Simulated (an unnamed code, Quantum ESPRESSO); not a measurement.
# BeS (F-43m): what a setting does to the phonons, part 2 of 5

Which settings are enough for the phonons of BeS (F-43m)?

Quantum ESPRESSO 7.5; DFT LDA, scalar-relativistic, plane waves, PseudoDojo norm-conserving pseudopotentials.

So far. Step 2 (A probe with smearing): A gap of 2.9 eV opens on this mesh, so the crystal is taken as an insulator; the start stands at -3.2 GPa. Step 4 (Self-consistent run for the response): The cell stands at -0.008 GPa, close enough for phonons. The relaxed cell has a = 4.796 Å (conventional setting).

The database entry behind the starting cell differs from later determinations by our own check (0.1 to 0.3 % short, probably kX units), so it need not match the best structure at ambient conditions.

**5. Zone-centre response**

At q = 0 one unit cell holds all displacements; symmetry groups them into irreducible representations that are solved one by one. The response to a field gives ε∞ and the Born charges, which polar modes need.

ph.in reads:

```
phonons
 &inputph
    prefix='x',
    outdir='./tmp',
    fildyn='g.dyn',
    tr2_ph=1.0d-18,
    epsil=.true.,
 /
0.000000000 0.000000000 0.000000000
```

Launch:

```
$ OMP_NUM_THREADS=1 mpirun -n 4 ph.x -nk 4 -in ph.in > ph.out
```

Output:

```text
[banners, grids, parts of the stress and lines that vanish by symmetry left out]
[banner, memory and clock lines left out]
Program PHONON v.7.5

     ./tmp/x.save/

     IMPORTANT: XC functional enforced from input :
     Exchange-correlation= PW
                           (   1   4   0   0   0   0   0)
     Any further DFT definition will be discarded
     Please, verify this is what you really want

     G-vector sticks info

     Reading collected, re-writing distributed wavefunctions in ./tmp/

     Number and degeneracy of irreps per q-point
       N         xq(1)         xq(2)         xq(3)   N irreps
       1   0.000000000   0.000000000   0.000000000       2
        3   3

     Calculation of q =    0.0000000   0.0000000   0.0000000

     phonons

     bravais-lattice index     =            0
     lattice parameter (alat)  =       6.4083  a.u.
     unit-cell volume          =     186.0828 (a.u.)^3
     number of atoms/cell      =            2
     number of atomic types    =            2
     kinetic-energy cut-off    =      88.0000  Ry
     charge density cut-off    =     352.0000  Ry
     convergence threshold     =      1.0E-18
     beta                      =       0.7000
     number of iterations used =            4
     Exchange-correlation= PW
                           (   1   4   0   0   0   0   0)

     celldm(1)=    6.40826  celldm(2)=    0.00000  celldm(3)=    0.00000
     celldm(4)=    0.00000  celldm(5)=    0.00000  celldm(6)=    0.00000

     crystal axes: (cart. coord. in units of alat)
               a(1) = ( -0.7071  0.0000  0.7071 )
               a(2) = (  0.0000  0.7071  0.7071 )
               a(3) = ( -0.7071  0.7071  0.0000 )

     reciprocal axes: (cart. coord. in units 2 pi/alat)
               b(1) = ( -0.7071 -0.7071  0.7071 )
               b(2) = (  0.7071  0.7071  0.7071 )
               b(3) = ( -0.7071  0.7071 -0.7071 )

     Atoms inside the unit cell:

     Cartesian axes

     site n.  atom      mass           positions (alat units)
        1  Be      9.0122   tau(    1) = (    0.00000    0.00000    0.00000  )
        2  S      32.0600   tau(    2) = (   -0.35355    0.35355    0.35355  )

     Computing dynamical matrix for
                    q = (   0.0000000   0.0000000   0.0000000 )

     25 Sym.Ops. (with q -> -q+G )

     G cutoff =  366.1539  (  20827 G-vectors)     FFT grid: ( 40, 40, 40)
     number of k points=    29
                       cart. coord. in units 2pi/alat
        k(    1) = (   0.0000000   0.0000000   0.0000000), wk =   0.0039062
        k(    2) = (  -0.0883883   0.0883883  -0.0883883), wk =   0.0312500
        k(    3) = (  -0.1767767   0.1767767  -0.1767767), wk =   0.0312500
        [... further k-points left out ...]

     PseudoPot. # 1 for Be read from file:
     ./pseudo/Be.upf
     Pseudo is Norm-conserving, Zval =  4.0
     Using radial grid of 1358 points,  4 beta functions with:
                l(1) =   0
                l(2) =   0
                l(3) =   1
                l(4) =   1

     PseudoPot. # 2 for S  read from file:
     ./pseudo/S.upf
     Pseudo is Norm-conserving + core correction, Zval =  6.0
     Using radial grid of 1132 points,  6 beta functions with:
                l(1) =   0
                l(2) =   0
                l(3) =   1
                l(4) =   1
                l(5) =   2
                l(6) =   2

     Mode symmetry, T_d (-43m)  point group:

     Electric field:
     Dielectric constant
     Born effective charges as d Force / d E

     Atomic displacements:
     There are    2 irreducible representations

     Representation     1      3 modes -  To be done

     Representation     2      3 modes -  To be done

     Alpha used in Ewald sum =   2.8000

     Electric Fields Calculation

      thresh= 1.000E-02 alpha_mix =  0.700 |ddv_scf|^2 =  1.848E-07

      thresh= 4.298E-05 alpha_mix =  0.700 |ddv_scf|^2 =  1.497E-08

      thresh= 1.224E-05 alpha_mix =  0.700 |ddv_scf|^2 =  7.114E-11

      thresh= 8.434E-07 alpha_mix =  0.700 |ddv_scf|^2 =  3.490E-13

      thresh= 5.908E-08 alpha_mix =  0.700 |ddv_scf|^2 =  1.480E-15

      thresh= 3.847E-09 alpha_mix =  0.700 |ddv_scf|^2 =  1.370E-17

      thresh= 3.702E-10 alpha_mix =  0.700 |ddv_scf|^2 =  1.952E-20

     End of electric fields calculation

          Dielectric constant in cartesian axis

          (       5.467147296       0.000000000       0.000000000 )
          (       0.000000000       5.467147296      -0.000000000 )
          (       0.000000000      -0.000000000       5.467147296 )

          Effective charges (d Force / dE) in cartesian axis without acoustic sum rule applied (asr)

           atom    1  Be    Mean Z*:        1.53988
      Ex  (        1.53988        0.00000        0.00000 )
      Ey  (        0.00000        1.53988        0.00000 )
      Ez  (        0.00000        0.00000        1.53988 )
           atom    2  S     Mean Z*:       -1.54892
      Ex  (       -1.54892        0.00000       -0.00000 )
      Ey  (       -0.00000       -1.54892        0.00000 )
      Ez  (        0.00000        0.00000       -1.54892 )

          Effective charges Sum: Mean:       -0.00905
             -0.00905       -0.00000        0.00000
              0.00000       -0.00905        0.00000
              0.00000        0.00000       -0.00905

          Effective charges (d Force / dE) in cartesian axis with asr applied:
           atom    1  Be    Mean Z*:        1.54440
      E*x (        1.54440        0.00000        0.00000 )
      E*y (        0.00000        1.54440       -0.00000 )
      E*z (       -0.00000       -0.00000        1.54440 )
           atom    2  S     Mean Z*:       -1.54440
      E*x (       -1.54440       -0.00000       -0.00000 )
      E*y (       -0.00000       -1.54440        0.00000 )
      E*z (        0.00000        0.00000       -1.54440 )

     Representation #   1 modes #   1   2   3

     Self-consistent Calculation

      thresh= 1.000E-02 alpha_mix =  0.700 |ddv_scf|^2 =  1.311E-07

      thresh= 3.621E-05 alpha_mix =  0.700 |ddv_scf|^2 =  8.744E-09

      thresh= 9.351E-06 alpha_mix =  0.700 |ddv_scf|^2 =  1.780E-10

      thresh= 1.334E-06 alpha_mix =  0.700 |ddv_scf|^2 =  3.074E-13

      thresh= 5.544E-08 alpha_mix =  0.700 |ddv_scf|^2 =  7.608E-15

      thresh= 8.722E-09 alpha_mix =  0.700 |ddv_scf|^2 =  1.912E-17

      thresh= 4.372E-10 alpha_mix =  0.700 |ddv_scf|^2 =  5.343E-19

     End of self-consistent calculation

     Convergence has been achieved

     Representation #   2 modes #   4   5   6

     Self-consistent Calculation

      thresh= 1.000E-02 alpha_mix =  0.700 |ddv_scf|^2 =  2.239E-07

      thresh= 4.732E-05 alpha_mix =  0.700 |ddv_scf|^2 =  3.377E-09

      thresh= 5.811E-06 alpha_mix =  0.700 |ddv_scf|^2 =  1.806E-10

      thresh= 1.344E-06 alpha_mix =  0.700 |ddv_scf|^2 =  9.311E-12

      thresh= 3.051E-07 alpha_mix =  0.700 |ddv_scf|^2 =  5.777E-14

      thresh= 2.404E-08 alpha_mix =  0.700 |ddv_scf|^2 =  3.582E-16

      thresh= 1.893E-09 alpha_mix =  0.700 |ddv_scf|^2 =  1.570E-17

      thresh= 3.963E-10 alpha_mix =  0.700 |ddv_scf|^2 =  8.694E-20

     End of self-consistent calculation

     Convergence has been achieved

     Number of q in the star =    1
     List of q in the star:
          1   0.000000000   0.000000000   0.000000000

          Dielectric constant in cartesian axis

          (       5.467147296       0.000000000       0.000000000 )
          (       0.000000000       5.467147296      -0.000000000 )
          (       0.000000000      -0.000000000       5.467147296 )

          Effective charges (d Force / dE) in cartesian axis without acoustic sum rule applied (asr)

           atom    1  Be    Mean Z*:        1.53988
      Ex  (        1.53988        0.00000        0.00000 )
      Ey  (        0.00000        1.53988        0.00000 )
      Ez  (        0.00000        0.00000        1.53988 )
           atom    2  S     Mean Z*:       -1.54892
      Ex  (       -1.54892        0.00000       -0.00000 )
      Ey  (       -0.00000       -1.54892        0.00000 )
      Ez  (        0.00000        0.00000       -1.54892 )

          Effective charges Sum: Mean:       -0.00905
             -0.00905       -0.00000        0.00000
              0.00000       -0.00905        0.00000
              0.00000        0.00000       -0.00905

          Effective charges (d Force / dE) in cartesian axis with asr applied:
           atom    1  Be    Mean Z*:        1.54440
      E*x (        1.54440        0.00000        0.00000 )
      E*y (        0.00000        1.54440       -0.00000 )
      E*z (       -0.00000       -0.00000        1.54440 )
           atom    2  S     Mean Z*:       -1.54440
      E*x (       -1.54440       -0.00000       -0.00000 )
      E*y (       -0.00000       -1.54440        0.00000 )
      E*z (        0.00000        0.00000       -1.54440 )

     Diagonalizing the dynamical matrix

     q = (    0.000000000   0.000000000   0.000000000 )

 **************************************************************************
     freq (    1) =       0.072569 [THz] =       2.420645 [cm-1]
     freq (    2) =       0.072569 [THz] =       2.420645 [cm-1]
     freq (    3) =       0.072569 [THz] =       2.420645 [cm-1]
     freq (    4) =      17.795806 [THz] =     593.604206 [cm-1]
     freq (    5) =      17.795806 [THz] =     593.604206 [cm-1]
     freq (    6) =      17.795806 [THz] =     593.604206 [cm-1]
 **************************************************************************

     Mode symmetry, T_d (-43m)  point group:

     freq (   1-   3) =          2.4  [cm-1]   --> T_2  G_15 P_4   I+R
     freq (   4-   6) =        593.6  [cm-1]   --> T_2  G_15 P_4   I+R
```

Numbers from this step:

```yaml
miss_of_the_charge_sum_rule: 0.009040 e
largest_acoustic_frequency_at_the_zone_centre_before_the_sum_rule: 2.42 cm⁻¹
highest_optical_zone_centre_mode_no_lo_to_term: 593.6 cm⁻¹
lowest_optical_zone_centre_mode: 593.6 cm⁻¹
mean_high_frequency_dielectric_constant: 5.467
largest_born_charge_in_size_third_of_the_trace: 1.549 e
```

Born charge (rows field, columns displacement), before the sum rule (e), principal values of the symmetric part by kind of site:

```tsv
atom	atoms with these values	low	middle	high	mean
Be1	1	1.54	1.54	1.54	1.54
S2	1	-1.55	-1.55	-1.55	-1.55
```

In full for S2:

```
-1.55  0.00  0.00
 0.00 -1.55  0.00
 0.00  0.00 -1.55
```

High-frequency dielectric tensor:

```
5.47 0.00 0.00
0.00 5.47 0.00
0.00 0.00 5.47
```

The acoustic modes at Γ come out as far as 2.4 cm⁻¹ from zero, where they should vanish, a small numerical error; the Born charges miss their sum rule by 0.0090 e, which is good.

**6. Zone-centre analysis**

A rigid shift of the crystal must cost nothing, but grids and finite bases break this; the acoustic sum rule is imposed before the matrix is diagonalised again. With Born charges the intensities follow, and the static dielectric tensor.

dynmat.in reads:

```
 &input
    fildyn='g.dyn',
    asr='simple',
    fileig='dynmat.eig',
    lperm=.true.,
 /
```

Launch:

```
$ dynmat.x -in dynmat.in > dynmat.out
```

Output:

```text
[banner, memory and clock lines left out]
Program DYNMAT v.7.5

     Reading Dynamical Matrix from file g.dyn
     ...Force constants read
     ...epsilon and Z* read
     A direction for q was not specified:TO-LO splitting will be absent

     Polarizability (A^3 units)
     multiply by 0.401760 for Clausius-Mossotti correction
         9.802345    0.000000    0.000000
         0.000000    9.802345   -0.000000
         0.000000   -0.000000    9.802345

     IR activities are in (D/A)^2/amu units

# mode   [cm-1]    [THz]      IR
    1     -0.00   -0.0000    0.0000
    2     -0.00   -0.0000    0.0000
    3     -0.00   -0.0000    0.0000
    4    593.60   17.7955    7.8224
    5    593.60   17.7955    7.8224
    6    593.60   17.7955    7.8224

Electronic dielectric permittivity tensor (relative, adimensional)
         5.467147    0.000000    0.000000
         0.000000    5.467147   -0.000000
         0.000000   -0.000000    5.467147

 ... with zone-center polar mode contributions
         7.184284    0.000000    0.000000
         0.000000    7.184284    0.000000
         0.000000    0.000000    7.184284
```

Read from the output:

* mean static dielectric constant: 7.184

Unit eigenvectors of the mass-weighted matrix after the sum rule; no LO-TO term. Modes at Γ, with each element's share of the kinetic energy:

```tsv
mode	frequency (cm⁻¹)	symmetry	Be %	S %
1	0.0	acoustic	22	78
2	0.0	acoustic	22	78
3	0.0	acoustic	22	78
4	593.6	T2	78	22
5	593.6	T2	78	22
6	593.6	T2	78	22
```

Displacements in mode 5 (593.6 cm⁻¹), the largest set to 1:
```
Be1  0.00  0.00  1.00
S2   0.00  0.00 -0.28
```

Degenerate modes summed, no LO-TO term. Infrared lines, with heights relative to the strongest:

```tsv
position (cm⁻¹)	lines merged	label	IR intensity, relative
594	3	T2	100
```

Static dielectric tensor (ions relaxed, fixed cell):

```
7.18 0.00 0.00
0.00 7.18 0.00
0.00 0.00 7.18
```

The rule moves no optical mode by more than 0.1 cm⁻¹.

**7. Modes along a direction of q (1 0 0)**

A longitudinal polar mode sets up a macroscopic field that stiffens it; the term hangs on the direction from which q goes to zero.

dynmat.in reads:

```
 &input
    fildyn='g.dyn',
    asr='simple',
    fileig='dynmat.eig',
    q(1)=1.0,
    q(2)=0.0,
    q(3)=0.0,
 /
```

Launch:

```
$ dynmat.x -in dynmat.in > dynmat.out
```

Output:

```text
[banner, memory and clock lines left out]
Program DYNMAT v.7.5

     Reading Dynamical Matrix from file g.dyn
     ...Force constants read
     ...epsilon and Z* read

     Polarizability (A^3 units)
     multiply by 0.401760 for Clausius-Mossotti correction
         9.802345    0.000000    0.000000
         0.000000    9.802345   -0.000000
         0.000000   -0.000000    9.802345

     IR activities are in (D/A)^2/amu units

# mode   [cm-1]    [THz]      IR
    1     -0.00   -0.0000    0.0000
    2     -0.00   -0.0000    0.0000
    3      0.00    0.0000    0.0000
    4    593.60   17.7955    7.8224
    5    593.60   17.7955    7.8224
    6    680.46   20.3996    7.8224
```

This step gave:

- highest mode moved by the LO-TO term: 680.5 cm⁻¹

Zone-centre frequencies as printed; negative means imaginary. Modes:

```tsv
mode	frequency (cm⁻¹)
1	0
2	0
3	0
4	593.6
5	593.6
6	680.5
```

The field moves one mode, from 594 to 680 cm⁻¹; the others stay.

**8. Linear response at Γ, alpha_mix 0.1**

Mixing decides how fast the response converges, and should not change where it ends.

It starts from a fresh copy of the ground state of step 4.

ph.in reads:

```
phonons
 &inputph
    prefix='x',
    outdir='./tmp',
    fildyn='s.dyn',
    tr2_ph=1.0d-18,
    epsil=.true.,
    alpha_mix(1)=0.1,
    niter_ph=60,
 /
0.000000000 0.000000000 0.000000000
```

Launch:

```
$ OMP_NUM_THREADS=1 mpirun -n 4 ph.x -nk 4 -in ph.in > ph.out
```

Output:

```text
[banners, grids, parts of the stress and lines that vanish by symmetry left out]
[banner, memory and clock lines left out]
Program PHONON v.7.5

[...]
Exchange-correlation= PW
                           (   1   4   0   0   0   0   0)
[...]
kinetic-energy cut-off    =      88.0000  Ry
     charge density cut-off    =     352.0000  Ry
     convergence threshold     =      1.0E-18
[...]
Exchange-correlation= PW
                           (   1   4   0   0   0   0   0)
[...]
q = (   0.0000000   0.0000000   0.0000000 )
     25 Sym.Ops. (with q -> -q+G )
     G cutoff =  366.1539  (  20827 G-vectors)     FFT grid: ( 40, 40, 40)
     number of k points=    29
[...]
Mode symmetry, T_d (-43m)  point group:
[...]
Dielectric constant
[...]
End of electric fields calculation
          Dielectric constant in cartesian axis
          (       5.467148018       0.000000000      -0.000000000 )
[...]
Ey  (       -0.00000        1.53988        0.00000 )
      Ez  (       -0.00000        0.00000        1.53988 )
           atom    2  S     Mean Z*:       -1.54893
      Ex  (       -1.54893       -0.00000       -0.00000 )
      Ey  (       -0.00000       -1.54893       -0.00000 )
      Ez  (       -0.00000       -0.00000       -1.54893 )
          Effective charges Sum: Mean:       -0.00904
[...]
Effective charges (d Force / dE) in cartesian axis with asr applied:
           atom    1  Be    Mean Z*:        1.54441
[...]
atom    2  S     Mean Z*:       -1.54441
[...]
q = (    0.000000000   0.000000000   0.000000000 )
[...]
freq (    1) =      -0.053968 [THz] =      -1.800171 [cm-1]
     freq (    2) =      -0.053968 [THz] =      -1.800171 [cm-1]
     freq (    3) =      -0.053968 [THz] =      -1.800171 [cm-1]
     freq (    4) =      17.795349 [THz] =     593.588947 [cm-1]
     freq (    5) =      17.795349 [THz] =     593.588947 [cm-1]
     freq (    6) =      17.795349 [THz] =     593.588947 [cm-1]
[...]
Mode symmetry, T_d (-43m)  point group:
     freq (   1-   3) =         -1.8  [cm-1]   --> T_2  G_15 P_4   I+R
     freq (   4-   6) =        593.6  [cm-1]   --> T_2  G_15 P_4   I+R
```

The highest optical mode without the LO-TO term lies at 593.6 cm⁻¹; 36 response iterations.

**9. Zone-centre response, alpha_mix 0.3**

It starts from a fresh copy of the ground state of step 4.

ph.in: that of step 8 with these lines changed.

```diff
@@ -7,3 +7,3 @@
     epsil=.true.,
-    alpha_mix(1)=0.1,
+    alpha_mix(1)=0.3,
     niter_ph=60,
```

Output:

```text
[banners, grids, parts of the stress and lines that vanish by symmetry left out]
[banner, memory and clock lines left out]
Program PHONON v.7.5

[...]
Exchange-correlation= PW
                           (   1   4   0   0   0   0   0)
[...]
kinetic-energy cut-off    =      88.0000  Ry
     charge density cut-off    =     352.0000  Ry
     convergence threshold     =      1.0E-18
[...]
Exchange-correlation= PW
                           (   1   4   0   0   0   0   0)
[...]
q = (   0.0000000   0.0000000   0.0000000 )
     25 Sym.Ops. (with q -> -q+G )
     G cutoff =  366.1539  (  20827 G-vectors)     FFT grid: ( 40, 40, 40)
     number of k points=    29
[...]
Mode symmetry, T_d (-43m)  point group:
[...]
Dielectric constant
[...]
End of electric fields calculation
          Dielectric constant in cartesian axis
          (       5.467147311       0.000000000       0.000000000 )
[...]
Ey  (       -0.00000        1.53988       -0.00000 )
      Ez  (        0.00000       -0.00000        1.53988 )
           atom    2  S     Mean Z*:       -1.54892
      Ex  (       -1.54892        0.00000        0.00000 )
      Ey  (        0.00000       -1.54892       -0.00000 )
      Ez  (        0.00000       -0.00000       -1.54892 )
          Effective charges Sum: Mean:       -0.00905
[...]
Effective charges (d Force / dE) in cartesian axis with asr applied:
           atom    1  Be    Mean Z*:        1.54440
[...]
atom    2  S     Mean Z*:       -1.54440
[...]
q = (    0.000000000   0.000000000   0.000000000 )
[...]
freq (    1) =      -0.028746 [THz] =      -0.958878 [cm-1]
     freq (    2) =      -0.028746 [THz] =      -0.958878 [cm-1]
     freq (    3) =      -0.028746 [THz] =      -0.958878 [cm-1]
     freq (    4) =      17.795588 [THz] =     593.596913 [cm-1]
     freq (    5) =      17.795588 [THz] =     593.596913 [cm-1]
     freq (    6) =      17.795588 [THz] =     593.596913 [cm-1]
[...]
Mode symmetry, T_d (-43m)  point group:
     freq (   1-   3) =         -1.0  [cm-1]   --> T_2  G_15 P_4   I+R
     freq (   4-   6) =        593.6  [cm-1]   --> T_2  G_15 P_4   I+R
```

The highest optical mode without the LO-TO term lies at 593.6 cm⁻¹, +0.0 from the run before; 28 response iterations.

[end of part 2 of 5]

[Host names and launcher messages were left out of these logs when they were recorded.]

[Logs are printed without paths, hosts, clocks, repeated set-up lines and the standing remarks that a program may print on its own settings, such as how far it seeks lower states.]

[Hosts, paths, dates, database ids (printed as entryN), source tags and the programs' standing remarks are cut or masked in the printed files.]
